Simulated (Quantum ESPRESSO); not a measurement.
# Near-edge structure at the In K edge of InHO2 (Pmn2_1), part 3 of 4

What does one-electron theory with a core hole give for the In K edge of InHO2 (Pmn2_1)?

Quantum ESPRESSO 7.5; X-ray absorption near-edge structure, plane-wave PAW LDA, one-electron final states by a Lanczos continued fraction.

So far. Step 2 (Ground state of the crystal): The mesh shows a gap of 2.02 eV, so the hole is first treated in a charged cell, without the excited electron. Step 3 (Spectrum without a core hole, In atom 1): Main maxima below 30 eV (height): 10.9 eV (1.39). A K edge sees empty p states on the absorber.

## (7) Spectrum with FCH, In atom 1

The Lanczos recursion gives the spectrum without computing empty bands; each polarisation needs a run of its own on the full k mesh. xe0 is set between filled and empty states, and states below it are cut. The file of filecore holds the core orbital, taken from the hole-free data set.

Contents of xspectra.in:

```
&input_xspectra
   calculation='xanes_dipole', edge='K'
   prefix='x', outdir='tmp', xiabs=1, xe0=8.2565
   xonly_plot=.false., x_save_file='xanes.sav'
   xniter=3000, xcheck_conv=20, xerror=0.005
   xcoordcrys=.false., xepsilon(1)=1, xepsilon(2)=0, xepsilon(3)=0
/
&plot
   xnepoint=501, xemin=-10, xemax=70, terminator=.true., cut_occ_states=.true.
   xgamma=0.4
/
&pseudos
   filecore='../In.wfc'
/
&cut_occ
   cut_desmooth=0.1, cut_stepl=0.05, cut_stepu=0.05, cut_ierror=1e-5
/
4 4 4 0 0 0
```

xspectra_1.in, as its differences from xspectra.in of step 7:

```diff
@@ -5,3 +5,3 @@
    xniter=3000, xcheck_conv=20, xerror=0.005
-   xcoordcrys=.false., xepsilon(1)=1, xepsilon(2)=0, xepsilon(3)=0
+   xcoordcrys=.false., xepsilon(1)=0, xepsilon(2)=1, xepsilon(3)=0
 /
```

xspectra_2.in, as its differences from xspectra_1.in of step 7:

```diff
@@ -5,3 +5,3 @@
    xniter=3000, xcheck_conv=20, xerror=0.005
-   xcoordcrys=.false., xepsilon(1)=0, xepsilon(2)=1, xepsilon(3)=0
+   xcoordcrys=.false., xepsilon(1)=0, xepsilon(2)=0, xepsilon(3)=1
 /
```

On the command line:

```console
$ OMP_NUM_THREADS=1 mpirun --oversubscribe --bind-to none -np 4 xspectra.x -nk 4 -in xspectra.in > xspectra.out
```

Log:

```text
     [... banner and references ...]
Reading input_file

     calculation: xanes_dipole

     xepsilon  [cartesian coordinates]:   1.000000   0.000000   0.000000

     xonly_plot: FALSE
        => complete calculation: Lanczos + spectrum plot

     filecore (core-wavefunction file): ../In.wfc

     main plot parameters:
        cut_occ_states: TRUE
        gamma_mode:  constant
        -> using xgamma [eV]:  0.40
        xemin [eV]: -10.00
        xemax [eV]:  70.00
        xnepoint:  501
        xe0 [eV]:   8.256500 (energy zero read in input file)

     WARNING: variable ef_r is obsolete

                      Reading SCF save directory: x.save

     tmp/x.save/

     Exchange-correlation= PZ
                           (   1   1   0   0   0   0   0)

     G-vector sticks info

                           Getting the Fermi energy

     From SCF save directory:
        ehomo [eV]:    7.5279 (highest occupied level)
        elumo [eV]:    8.9851 (lowest occupied level)
        ef    [eV]:    7.5279

     -> ef (in eV) will be written in x_save_file

                           Energy zero of the spectrum

     -> ef will NOT be used as energy zero of the spectrum
       (because xe0 read in input file)

     G-vector sticks info

     bravais-lattice index     =            0
     lattice parameter (alat)  =      10.6038  a.u.
     unit-cell volume          =    1058.5831 (a.u.)^3
     number of atoms/cell      =           16
     number of atomic types    =            4
     number of electrons       =       104.00
     number of Kohn-Sham states=           56
     kinetic-energy cutoff     =      47.0000  Ry
     charge density cutoff     =     360.0000  Ry
     Exchange-correlation= PZ
                           (   1   1   0   0   0   0   0)

     celldm(1)=  10.603789  celldm(2)=   0.000000  celldm(3)=   0.000000
     celldm(4)=   0.000000  celldm(5)=   0.000000  celldm(6)=   0.000000

     crystal axes: (cart. coord. in units of alat)
               a(1) = (  -0.582754   0.812648   0.000000 )
               a(2) = (  -0.582754  -0.812648   0.000000 )
               a(3) = (   0.582754   0.000000   0.937397 )

     reciprocal axes: (cart. coord. in units 2 pi/alat)
               b(1) = ( -0.857994  0.615272  0.533392 )
               b(2) = ( -0.857994 -0.615272  0.533392 )
               b(3) = (  0.000000  0.000000  1.066784 )

     PseudoPot. #1 for In:     Pseudo is Projector augmented-wave + core cor, Zval = 14.0

     PseudoPot. #2 for In:     Pseudo is Projector augmented-wave + core cor, Zval = 13.0

     ../pp/O.lda-n-kjpaw.UPF
     Pseudo is Projector augmented-wave + core cor, Zval =  6.0
     Shape of augmentation charge: PSQ
     Using radial grid of 1095 points,  4 beta functions with:
                l(1) =   0
                l(2) =   0
                l(3) =   1
                l(4) =   1
     Q(r) pseudized with 0 coefficients

     ../pp/H.lda-n-kjpaw.UPF
     Pseudo is Projector augmented-wave, Zval =  1.0
     Shape of augmentation charge: PSQ
     Using radial grid of  929 points,  2 beta functions with:
                l(1) =   0
                l(2) =   0
     Q(r) pseudized with 0 coefficients

     atomic species   valence    mass     pseudopotential
     In0              14.00     1.00000     In( 1.00)
     In               13.00     1.00000     In( 1.00)
     O                 6.00     1.00000     O ( 1.00)
     H                 1.00     1.00000     H ( 1.00)

      2 Sym. Ops. (no inversion) found

   Cartesian axes

     site n.     atom                  positions (alat units)
         1        In0    tau(   1) = (  -0.2913772  -0.5978004   0.4686985  )
         2        In     tau(   2) = (  -0.2913772   0.2148480   0.4686985  )
         3        In     tau(   3) = (  -0.5827544  -0.2148480   0.0000000  )
         4        In     tau(   4) = (  -0.5827544   0.5978004   0.0000000  )
         5        O      tau(   5) = (  -0.2913772  -0.4242024   0.1293608  )
         6        O      tau(   6) = (  -0.2913772   0.3884459   0.1293608  )
[...]
k(   62) = (  -1.2869916   0.0000000   1.0667839), wk =   0.0312500
        k(   63) = (  -1.2869916   0.0000000   1.3334799), wk =   0.0312500
        k(   64) = (  -1.2869916   0.0000000   1.6001758), wk =   0.0312500

     Dense  grid:   121985 G-vectors     FFT dimensions: (  72,  72,  72)

     Smooth grid:    46085 G-vectors     FFT dimensions: (  48,  48,  54)

     The potential is recalculated from file :
     tmp/x.save/charge-density

     Starting wfcs are   72 atomic wfcs
     Checking if some PAW data can be deallocated...

               Reading core wavefunction file for the absorbing atom

     ../In.wfc successfully read

                              Attributing the PAW radii
                     for the absorbing atom [units: Bohr radius]

        PAW proj 1: r_paw(l= 0)= 3.00  (1.5*r_cut)
        PAW proj 2: r_paw(l= 0)= 3.00  (1.5*r_cut)
        PAW proj 3: r_paw(l= 1)= 3.75  (1.5*r_cut)
        PAW proj 4: r_paw(l= 1)= 3.75  (1.5*r_cut)
        PAW proj 5: r_paw(l= 2)= 2.55  (1.5*r_cut)
        PAW proj 6: r_paw(l= 2)= 2.55  (1.5*r_cut)

        NB: The calculation will not necessary use all these r_paw values.
            - For a edge in the electric-dipole approximation,
              only the r_paw(l=1) values are used.
            - For a K edge in the electric-quadrupole approximation,
              only the r_paw(l=2) values are used.

            - For a L2 or L3 edge in the electric-quadrupole approximation,

              all projectors (s, p and d) are used.

     init_gipaw_1: projectors nearly linearly dependent:
     ntyp =  4, l/n1/n2 =  0 2 1  0.99769426

                          Starting XANES calculation
                     in the electric dipole approximation

     Method of calculation based on the Lanczos recursion algorithm
        - STEP 1: Construction of a kpoint-dependent Lanczos basis,
          in which the Hamiltonian is tridiagonal (each 'iter'
          corresponds to the calculation of one more Lanczos vector)
        - STEP 2: Calculation of the cross-section as a continued fraction
          averaged over the k-points.

     ... Begin STEP 1 ...

        Radial transition matrix element(s) used in the calculation of the
        initial vector of the Lanczos basis (|tilde{phi}_abs> normalized)
        | For PAW proj. (l=1) #1: radial matrix element =   0.001086855
        | For PAW proj. (l=1) #2: radial matrix element =   0.001539372

NB: the    16 k-point are not all listed below because npool=  4
        |-------------------------------------------------------------
        ! k-point #     1:  ( 0.0000,  0.0000,  0.0000),  0.0312,   1
        |-------------------------------------------------------------
 okvan= T
        |   Norm of the initial Lanczos vector: 0.18409698E-02
        |   Estimated error at iter     20:   1.01116580
        |   Estimated error at iter     40:   0.25159795
        |   Estimated error at iter     60:   0.23900502
        |   Estimated error at iter     80:   0.23897566
        |   Estimated error at iter    100:   0.32362544
[...]
!   => CONVERGED at iter    480 with error=  0.00375312
        |-------------------------------------------------------------
        ! k-point #     2:  ( 0.0000,  0.0000,  0.2667),  0.0312,   1
        |-------------------------------------------------------------
 okvan= T
        |   Norm of the initial Lanczos vector: 0.18409698E-02
[...]
!   => CONVERGED at iter    620 with error=  0.00244940
        |-------------------------------------------------------------
     [... 13 further k-points ...]
        ! k-point #    16:  (-0.6435, -0.4615,  1.2001),  0.0312,   1
        |-------------------------------------------------------------
 okvan= T
        |   Norm of the initial Lanczos vector: 0.18409696E-02
[...]
|   Estimated error at iter    600:   0.00738438
        |   Estimated error at iter    620:   0.00576564
        |   Estimated error at iter    640:   0.00557887
        !   => CONVERGED at iter    660 with error=  0.00325983

     Results of STEP 1 successfully written in x_save_file
     x_save_file name:
     ->  xanes.sav
     x_save_file version:  2

     ... End STEP 1 ...

     ... Begin STEP 2 ...

     The spectrum is calculated using the following parameters:
        xe0 [eV]:    8.2565
        the occupied states are elimintate from the spectrum
        xemin [eV]: -10.00
        xemax [eV]:  70.00
        xnepoint:  501
        constant broadening parameter [eV]:    0.400
        Core level energy [eV]: -0.2794E+05
         (from electron binding energy of neutral atoms in X-ray data booklet)

     Cross-section successfully written in xanes.dat

     ... End STEP 2 ...

                                END JOB XSpectra
```

Run time: 4.4 min. Hardware: 4 MPI ranks of Intel Xeon Platinum 8488C (Sapphire Rapids), shared host; peak memory 0.19 GiB.

The In K spectrum, In atom 1, full core hole (charged cell) (energy from the lowest empty level; intensity scaled to a mean of 1 over the first 20 eV; folded afterwards to Lorentzian half width 3.96 eV; the points at xe0, where the cut of filled states can leave a spike, are interpolated; polarised curves are means over the symmetry-equivalent atoms):

```csv
E (eV),isotropic,ε ∥ x,ε ∥ y,ε ∥ z
-2.00,0.28,0.26,0.30,0.29
-1.25,0.32,0.30,0.34,0.32
-0.50,0.37,0.34,0.39,0.37
0.25,0.42,0.39,0.46,0.43
1.00,0.49,0.45,0.54,0.50
1.75,0.58,0.52,0.63,0.59
2.50,0.68,0.61,0.74,0.69
3.25,0.79,0.71,0.86,0.81
4.00,0.92,0.83,1.00,0.94
4.75,1.05,0.96,1.12,1.07
5.50,1.18,1.10,1.23,1.20
6.25,1.28,1.23,1.30,1.31
7.00,1.36,1.35,1.34,1.38
7.75,1.40,1.44,1.35,1.41
8.50,1.41,1.50,1.34,1.40
9.25,1.40,1.51,1.32,1.36
10.00,1.35,1.48,1.28,1.30
10.75,1.29,1.41,1.23,1.23
11.50,1.22,1.33,1.17,1.17
12.25,1.15,1.23,1.10,1.11
13.00,1.08,1.13,1.04,1.06
13.75,1.01,1.03,0.98,1.02
14.50,0.96,0.96,0.93,0.98
15.25,0.91,0.90,0.89,0.95
16.00,0.87,0.85,0.86,0.92
16.75,0.84,0.82,0.83,0.88
17.50,0.82,0.79,0.81,0.86
18.25,0.80,0.78,0.79,0.83
19.00,0.78,0.77,0.78,0.80
19.75,0.77,0.76,0.77,0.77
20.50,0.75,0.76,0.75,0.75
21.25,0.74,0.75,0.75,0.73
22.00,0.73,0.74,0.74,0.71
22.75,0.72,0.73,0.74,0.69
23.50,0.71,0.72,0.74,0.68
24.25,0.71,0.71,0.74,0.68
25.00,0.70,0.70,0.73,0.67
25.75,0.69,0.69,0.73,0.67
26.50,0.69,0.68,0.72,0.66
27.25,0.68,0.67,0.71,0.66
28.00,0.67,0.66,0.70,0.65
28.75,0.66,0.64,0.68,0.65
29.50,0.65,0.63,0.67,0.65
30.25,0.65,0.62,0.67,0.65
31.00,0.64,0.62,0.66,0.65
31.75,0.64,0.62,0.66,0.65
```

Main maxima below 30 eV (height): 8.3 eV (1.41). 

## (8) Supercell with XCH, In atom 1

The holes are 5.6 Å apart. The excited electron is kept in the cell, where it fills the lowest empty states and screens the hole.

Changed against the first core-hole run: core hole to XCH.

Contents of scf.in:

```
&control
   calculation='scf', prefix='x', pseudo_dir='../pp', outdir='tmp', tprnfor=.true.
/
&system
   ibrav=0, nat=16, ntyp=4, nbnd=65
   ecutwfc=47, ecutrho=360
   occupations='smearing', smearing='gaussian', degauss=0.003
/
&electrons
   conv_thr=1.6e-07, electron_maxstep=120
   mixing_beta=0.5
/
ATOMIC_SPECIES
In0 1.0 In.lda-dn-kjpaw-1sch.UPF
In 1.0 In.lda-dn-kjpaw.UPF
O 1.0 O.lda-n-kjpaw.UPF
H 1.0 H.lda-n-kjpaw.UPF
CELL_PARAMETERS angstrom
  -3.27000000 4.56000000 0.00000000
  -3.27000000 -4.56000000 0.00000000
  3.27000000 0.00000000 5.26000000
ATOMIC_POSITIONS crystal
In0  0.13219000 0.86781000 0.50000000
In   0.63219000 0.36781000 0.50000000
In   0.36781000 0.63219000 0.00000000
In   0.86781000 0.13219000 0.00000000
O    0.05800000 0.58000000 0.13800000
O    0.55800000 0.08000000 0.13800000
O    0.58000000 0.05800000 0.63800000
O    0.08000000 0.55800000 0.63800000
O    0.19100000 0.17300000 0.86400000
O    0.69100000 0.67300000 0.86400000
O    0.67300000 0.69100000 0.36400000
O    0.17300000 0.19100000 0.36400000
H    0.34650000 0.13350000 0.98000000
H    0.84650000 0.63350000 0.98000000
H    0.63350000 0.84650000 0.48000000
H    0.13350000 0.34650000 0.48000000
K_POINTS automatic
4 4 4 0 0 0
```

On the command line:

```console
$ OMP_NUM_THREADS=1 mpirun --oversubscribe --bind-to none -np 4 pw.x -nk 4 -in scf.in > scf.out
```

Log:

```text
     [... banner and references ...]
[banner, memory and clock lines left out]
using ibrav=0 with symmetry is DISCOURAGED, use correct ibrav instead

     G-vector sticks info

     bravais-lattice index     =            0
     lattice parameter (alat)  =      10.6038  a.u.
     unit-cell volume          =    1058.5831 (a.u.)^3
     number of atoms/cell      =           16
     number of atomic types    =            4
     number of electrons       =       105.00
     number of Kohn-Sham states=           65
     kinetic-energy cutoff     =      47.0000  Ry
     charge density cutoff     =     360.0000  Ry
     scf convergence threshold =      1.6E-07
     mixing beta               =       0.5000
     number of iterations used =            8  plain     mixing
     Exchange-correlation= SLA  PZ   NOGX NOGC
                           (   1   1   0   0   0   0   0)

     celldm(1)=  10.603789  celldm(2)=   0.000000  celldm(3)=   0.000000
     celldm(4)=   0.000000  celldm(5)=   0.000000  celldm(6)=   0.000000

     crystal axes: (cart. coord. in units of alat)
               a(1) = (  -0.582754   0.812648   0.000000 )
               a(2) = (  -0.582754  -0.812648   0.000000 )
               a(3) = (   0.582754   0.000000   0.937397 )

     reciprocal axes: (cart. coord. in units 2 pi/alat)
               b(1) = ( -0.857994  0.615272  0.533392 )
               b(2) = ( -0.857994 -0.615272  0.533392 )
               b(3) = (  0.000000  0.000000  1.066784 )

     PseudoPot. #1 for In:     Pseudo is Projector augmented-wave + core cor, Zval = 14.0

     PseudoPot. #2 for In:     Pseudo is Projector augmented-wave + core cor, Zval = 13.0

[...]
iteration # 12     ecut=    47.00 Ry     beta= 0.50
     Davidson diagonalization with overlap
     ethr =  1.93E-10,  avg # of iterations =  2.9

     End of self-consistent calculation

          k = 0.0000 0.0000 0.0000 (  5775 PWs)   bands (ev):

   -12.2447 -12.2207 -11.8305 -11.8127 -11.8004 -10.8815 -10.0460  -9.8113
    -9.7584  -8.5873  -8.5826  -8.3432  -8.3255  -4.5169  -4.3458  -4.3309
    -4.3052  -4.2673  -4.1963  -4.1336  -4.1336  -4.1040  -4.0716  -4.0528
[...]
7.0888   7.1618   7.4093   7.5080   9.0601  12.5322  13.3530  14.0288
    14.1442  15.1514  15.6122  15.9431  17.4401  17.7245  17.9237  18.2173
    18.2333

     [... bands of 23 further k-points ...]

     the Fermi energy is    11.3784 ev

!    total energy              =   -1923.48363128 Ry
     total all-electron energy =    -46154.693613 Ry
     estimated scf accuracy    <       0.00000004 Ry
     smearing contrib. (-TS)   =      -0.00028270 Ry
     internal energy E=F+TS    =   -1923.48334858 Ry

     The total energy is F=E-TS. E is the sum of the following terms:
     one-electron contribution =    -194.20212538 Ry
     hartree contribution      =     187.08426724 Ry
     xc contribution           =    -246.80377322 Ry
     ewald contribution        =    -579.50095048 Ry
     one-center paw contrib.   =   -1090.06076674 Ry

     convergence has been achieved in  12 iterations

     Forces acting on atoms (cartesian axes, Ry/au):

     atom    1 type  1   force =     0.00000000    0.01610281   -0.00336312
     atom    2 type  2   force =    -0.00000000    0.00411801   -0.00298869
     atom    3 type  2   force =    -0.00814714   -0.00361688    0.00021443
[...]
atom   15 type  4   force =    -0.00057948    0.00244891    0.00455989
     atom   16 type  4   force =     0.00057948    0.00244891    0.00455989

     Total force =     0.056995     Total SCF correction =     0.000276

     XML data file, charge density, pseudopotentials, collected wavefunctions
```

Run time: 77 s. Hardware: 4 MPI ranks; peak memory 0.28 GiB; 5.1 min of CPU time.

Energy with the hole: -627966.598 eV, cores included.

## (9) Excitation energy, In atom 1

With the excited electron kept in the cell the system stays neutral, and the energy difference is an excitation energy by itself. In a small cell that electron takes up a good share of the lowest empty band, or all of one, which shifts the value from the true onset.

The total-energy difference is 28025.7 eV, raw.

(Part 3 of 4 ends here.)

[Banner, clock and machine lines of the logs are left out without a mark of their own.]

[Logs are printed without paths, hosts, clocks, repeated set-up lines and the standing remarks that a program may print on its own settings, such as how far it seeks lower states.]

[Hosts, paths, dates, database ids (printed as entryN), source tags and the programs' standing remarks are cut or masked in the printed files.]

[Lists of maxima count a maximum above −3 eV only where it reaches 4 % of the highest in the window and stands out from its surroundings by 2 % of it (1.5 % where it reaches 55 %); shoulders and weaker maxima are passed over, and of the rest the first, up to two pre-edge ones and the few strongest are named.]
